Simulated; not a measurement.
# MoSe2: what the settings do to the optical spectrum, part 2 of 2

How far do the settings move the optical read-outs of MoSe2? The cell comes from an older database entry, whose edges can differ from later determinations, mostly by under a per cent.

DFT, PBE, plane-wave PAW, default files, scalar-relativistic, independent-particle optical response without local fields.

So far, electronic dielectric constant ε∞, mean over x, y and z (by symmetry where fewer were run): step 2 (spectrum) 15.0.

The database entry behind the starting cell has ideal inner coordinates that were not refined, so it need not match the best structure at ambient conditions.

### 6. Scissors of 1.6 eV

The input, input.yaml:

```yaml
crystal:
  lattice:
    - [3.288, 0.0, 0.0]
    - [-1.644, 2.8474915276, 0.0]
    - [0.0, 0.0, 12.9]
  atoms:
    - { symbol: Mo, position: [0.6666666667, 0.3333333333, 0.75] }
    - { symbol: Mo, position: [0.3333333333, 0.6666666667, 0.25] }
    - { symbol: Se, position: [0.6666666667, 0.3333333333, 0.375] }
    - { symbol: Se, position: [0.3333333333, 0.6666666667, 0.875] }
    - { symbol: Se, position: [0.6666666667, 0.3333333333, 0.125] }
    - { symbol: Se, position: [0.3333333333, 0.6666666667, 0.625] }
kpoints:
  mp_grid: { grid: [8, 8, 2] }
scf:
  occupations: { method: fixed }
hamiltonian:
  xc: pbe
  pseudopotentials: { kind: paw }
output:
  optics:
    e_range: [0, 14]
    de: 0.05
    sigma: 0.1
    scissors: 1.6
    nscf_kmesh: { grid: [9, 9, 2] }
    bands: { spectra_wanted_up_to: 14 }
```

Started as:

```sh
$ dft run input.yaml --threads 4 --pin off --max-ram 8192MiB --backend cpu --events-out ev --progress --plain --runs-dir out
```

Numbers of over 12 decimals in the logs are rounded to 6 here.

The program printed:

```text
[...]
Crystal: 6 atoms, lattice volume = 120.777 Å³
Basis set: ecut = 420 eV, 2395 PW (Γ)
Bands: 56, of which v1, the nominal top of the filled ones, is band 46 counted from 1 (45 counted from 0)
[...]
k-points: 20 of 128
[...]
SCF 1 converged in 10 iterations: F = -31792.218890 eV  dr2 = 7.53e-12
[...]
SCF converged after 10 iterations
Free energy (F): -31792.218890 eV
[...]
Fermi energy:    12.587282 eV
[...]
(head of the table of spectra)
# eps_inf(xx yy zz) = 12.068690 12.068690 8.246940
# eps_inf_bands = all
# eps_inf_summed_bands(xx yy zz) = 11.990279 11.990279 8.173672
# eps_inf_completed(xx yy zz) = 12.068690 12.068690 8.246940
# k_sum = mesh_cells
# eps2_relative_error = 0.0007
# eps_inf_relative_error = 0.0040
# f_sum_n_eff(xx yy zz) = 43.828960 43.828960 44.295215 of n_electrons = 92.000000
# f_sum_n_eff_momentum_only(xx yy zz) = 39.677967 39.677967 39.813068
# n_bands = 84
# n_bands_set_by = photon_energy
# valid_up_to_ev = 18.822828
# evaluated_top_ev = 85.450000
# all_electron_strengths = true
# band_completion = completed
# lanczos_steps = 6
# wanted_up_to_ev = 14.000000
# change_inside_cells = 0.0007 (estimated)
```

The job ended after 2.5 min (4 threads of Intel Xeon at 2.50GHz (Skylake/Cascade Lake), shared host; peak memory 1.6 GiB; 9.4 min of CPU time).

Read-outs, printed or worked out from the files:

```
electronic dielectric constant ε∞, mean over x, y and z (by symmetry where fewer were run)                                                          : 10.79
absorption onset, first axis (α over 10⁴ cm⁻¹, or the direct gap if that lies higher)                                                               : 2.977 eV
main peak of Im epsilon, first axis                                                                                                                 : 4.372 eV
photocurrent from vertical transitions in a film 500 nm thick on a perfect mirror (two passes), AM1.5G, no front reflection, all carriers collected : 1.988 mA/cm²
least direct gap on the mesh                                                                                                                        : 2.977 eV
bands summed                                                                                                                                        : 84
spectra valid up to                                                                                                                                 : 18.82 eV
electrons in the f-sum                                                                                                                              : 43.83
```

The Im ε, E ∥ x or y has structure finer than the step of the table below, so its rows give means over 0.5 eV, whole bins alone (the curve runs from 0 to 14 eV). Peaks (eV: height): base run 2.75: 29.5, 4.20: 20.2, 9.90: 6.32; scissors of 1.6 eV 4.35: 29.5, 5.80: 20.2, 11.50: 6.32.

The runs together, line E ∥ x or y. Table of Im ε, E ∥ x or y by photon energy; means over each step:

| photon energy (eV) | base run | scissors of 1.6 eV |
| --- | --- | --- |
| 0.5 | 0 | 0 |
| 1.0 | 0.00554 | 0 |
| 1.5 | 5.02 | 0 |
| 2.0 | 10.1 | 0 |
| 2.5 | 25.5 | 6.9e-5 |
| 3.0 | 24.7 | 3.37 |
| 3.5 | 15.2 | 8.59 |
| 4.0 | 16.3 | 23.0 |
| 4.5 | 15.0 | 26.7 |
| 5.0 | 11.7 | 15.7 |
| 5.5 | 9.49 | 15.6 |
| 6.0 | 8.30 | 16.3 |
| 6.5 | 5.56 | 12.2 |
| 7.0 | 3.91 | 9.84 |
| 7.5 | 3.10 | 8.50 |
| 8.0 | 1.95 | 6.12 |
| 8.5 | 2.70 | 4.18 |
| 9.0 | 3.69 | 3.33 |
| 9.5 | 4.89 | 2.04 |
| 10.0 | 5.96 | 2.44 |
| 10.5 | 4.91 | 3.53 |
| 11.0 | 4.52 | 4.59 |
| 11.5 | 3.72 | 6.01 |
| 12.0 | 2.78 | 5.03 |
| 12.5 | 2.48 | 4.63 |
| 13.0 | 2.42 | 3.88 |
| 13.5 | 2.05 | 2.99 |

ε∞ goes from 15.0 to 10.8, the least direct gap goes from 1.38 to 2.98 eV, the onset goes from 1.38 to 2.98 eV and the main peak goes from 2.77 to 4.37 eV, at about the same cost.

### 7. Scissors of 2 eV

input.yaml: that of step 6 with these lines changed.

```diff
@@ -24,3 +24,3 @@
     sigma: 0.1
-    scissors: 1.6
+    scissors: 2.0
     nscf_kmesh: { grid: [9, 9, 2] }
```

The program printed:

```text
[...]
Crystal: 6 atoms, lattice volume = 120.777 Å³
Basis set: ecut = 420 eV, 2395 PW (Γ)
Bands: 56, of which v1, the nominal top of the filled ones, is band 46 counted from 1 (45 counted from 0)
[...]
k-points: 20 of 128
[...]
SCF 1 converged in 10 iterations: F = -31792.218890 eV  dr2 = 7.53e-12
[...]
SCF converged after 10 iterations
Free energy (F): -31792.218890 eV
[...]
Fermi energy:    12.587282 eV
[...]
(head of the table of spectra)
# eps_inf(xx yy zz) = 11.293070 11.293070 7.856067
# eps_inf_bands = all
# eps_inf_summed_bands(xx yy zz) = 11.213426 11.213426 7.780563
# eps_inf_completed(xx yy zz) = 11.293070 11.293070 7.856067
# k_sum = mesh_cells
# eps2_relative_error = 0.0007
# eps_inf_relative_error = 0.0041
# f_sum_n_eff(xx yy zz) = 43.665458 43.665458 44.094434 of n_electrons = 92.000000
# f_sum_n_eff_momentum_only(xx yy zz) = 39.567408 39.567408 39.672598
# n_bands = 83
# n_bands_set_by = photon_energy
# valid_up_to_ev = 18.960574
# evaluated_top_ev = 85.550000
# all_electron_strengths = true
# band_completion = completed
# lanczos_steps = 6
# wanted_up_to_ev = 14.000000
# change_inside_cells = 0.0005 (estimated)
```

It took 2.4 min on 4 threads; peak memory 1.6 GiB; 9.1 min of CPU time.

Read-outs, printed or worked out from the files:

- electronic dielectric constant ε∞, mean over x, y and z (by symmetry where fewer were run): 10.15
- absorption onset, first axis (α over 10⁴ cm⁻¹, or the direct gap if that lies higher): 3.377 eV
- main peak of Im epsilon, first axis: 4.772 eV
- centre of weight of the strongest loss peak in the window: 10.25 eV
- photocurrent from vertical transitions in a film 500 nm thick on a perfect mirror (two passes), AM1.5G, no front reflection, all carriers collected: 0.6487 mA/cm²
- least direct gap on the mesh: 3.377 eV
- bands summed: 83
- spectra valid up to: 18.96 eV
- electrons in the f-sum: 43.67

The Im ε, E ∥ x or y has structure finer than the step of the table below, so its rows give means over 0.5 eV, whole bins alone (the curve runs from 0 to 14 eV). Peaks (eV: height): base run 2.75: 29.5, 4.20: 20.2, 9.90: 6.32; scissors of 2 eV 4.75: 29.5, 6.20: 20.2, 11.90: 6.32.

The runs together, line E ∥ x or y. Im ε, E ∥ x or y against photon energy; means over each step:

| photon energy (eV) | base run | scissors of 2 eV |
| --- | --- | --- |
| 0.5 | 0 | 0 |
| 1.0 | 0.00554 | 0 |
| 1.5 | 5.02 | 0 |
| 2.0 | 10.1 | 0 |
| 2.5 | 25.5 | 0 |
| 3.0 | 24.7 | 0.00554 |
| 3.5 | 15.2 | 5.02 |
| 4.0 | 16.3 | 10.1 |
| 4.5 | 15.0 | 25.5 |
| 5.0 | 11.7 | 24.7 |
| 5.5 | 9.49 | 15.2 |
| 6.0 | 8.30 | 16.3 |
| 6.5 | 5.56 | 15.0 |
| 7.0 | 3.91 | 11.7 |
| 7.5 | 3.10 | 9.49 |
| 8.0 | 1.95 | 8.30 |
| 8.5 | 2.70 | 5.56 |
| 9.0 | 3.69 | 3.91 |
| 9.5 | 4.89 | 3.10 |
| 10.0 | 5.96 | 1.95 |
| 10.5 | 4.91 | 2.70 |
| 11.0 | 4.52 | 3.69 |
| 11.5 | 3.72 | 4.89 |
| 12.0 | 2.78 | 5.96 |
| 12.5 | 2.48 | 4.91 |
| 13.0 | 2.42 | 4.52 |
| 13.5 | 2.05 | 3.72 |

ε∞ goes from 15.0 to 10.1, the least direct gap goes from 1.38 to 3.38 eV, the onset goes from 1.38 to 3.38 eV and the main peak goes from 2.77 to 4.77 eV, in 80 % of the base run's time.

### 8. The ladder

Times are for 4 threads of Intel Xeon at 2.50GHz (Skylake/Cascade Lake), shared host. The series side by side:

| no. | run | absorption onset, first axis (α over 10⁴ cm⁻¹, or the direct gap if that lies higher) (eV) | electronic dielectric constant ε∞, mean over x, y and z (by symmetry where fewer were run) | main peak of Im epsilon, first axis (eV) | time | memory (GiB) |
| --- | --- | --- | --- | --- | --- | --- |
| 1 | spectrum | 1.377 | 15.03 | 2.772 | 3 min | 1.6 |
| 2 | scissors of 0.4 eV | 1.777 | 13.59 | 3.172 | 2.8 min | 1.6 |
| 3 | scissors of 0.8 eV | 2.177 | 12.47 | 3.572 | 2.7 min | 1.6 |
| 4 | scissors of 1.2 eV | 2.577 | 11.56 | 3.972 | 2.5 min | 1.5 |
| 5 | scissors of 1.6 eV | 2.977 | 10.79 | 4.372 | 2.5 min | 1.6 |
| 6 | scissors of 2 eV | 3.377 | 10.15 | 4.772 | 2.4 min | 1.6 |

### 9. Results

```yaml
electronic_dielectric_constant_eps_infinity_mean_over_x_y_and_z_by_symmetry_where_fewer_were_run_independent_particles: 15.0
absorption_onset_first_axis_alpha_over_1e4_cm_minus1_or_the_direct_gap_if_that_lies_higher: 1.38 eV
main_peak_of_im_epsilon_first_axis: 2.77 eV
photocurrent_from_vertical_transitions_in_a_film_500_nm_thick_on_a_perfect_mirror_two_passes_am1p5g_no_front_reflection_all_carriers_collected: 33.7 mA/cm²
```

What this shows: ε∞ moves most in “scissors of 2 eV” (-32 %), “scissors of 1.6 eV” (-28 %) and “scissors of 1.2 eV” (-23 %). Lines 0.1 eV wide carry a tail of absorption under the direct gap, past the threshold already at 1.33 eV. Across the runs of step 8 the absorption onset, first axis (α over 10⁴ cm⁻¹, or the direct gap if that lies higher) runs from 1.38 eV (spectrum) to 3.38 eV (scissors of 2 eV). Excitons and phonon-assisted transitions are missing, and so are local fields; PBE gaps are as a rule too small, which pulls the onset down and ε∞ up. In the base run ε includes the program's bounded estimate of what the bands above those summed add.

[Logs are printed without paths, hosts, clocks, repeated set-up lines and the standing remarks that a program may print on its own settings, such as how far it seeks lower states.]

[Hosts, paths, dates, database ids (printed as entryN), source tags and the programs' standing remarks are cut or masked in the printed files.]
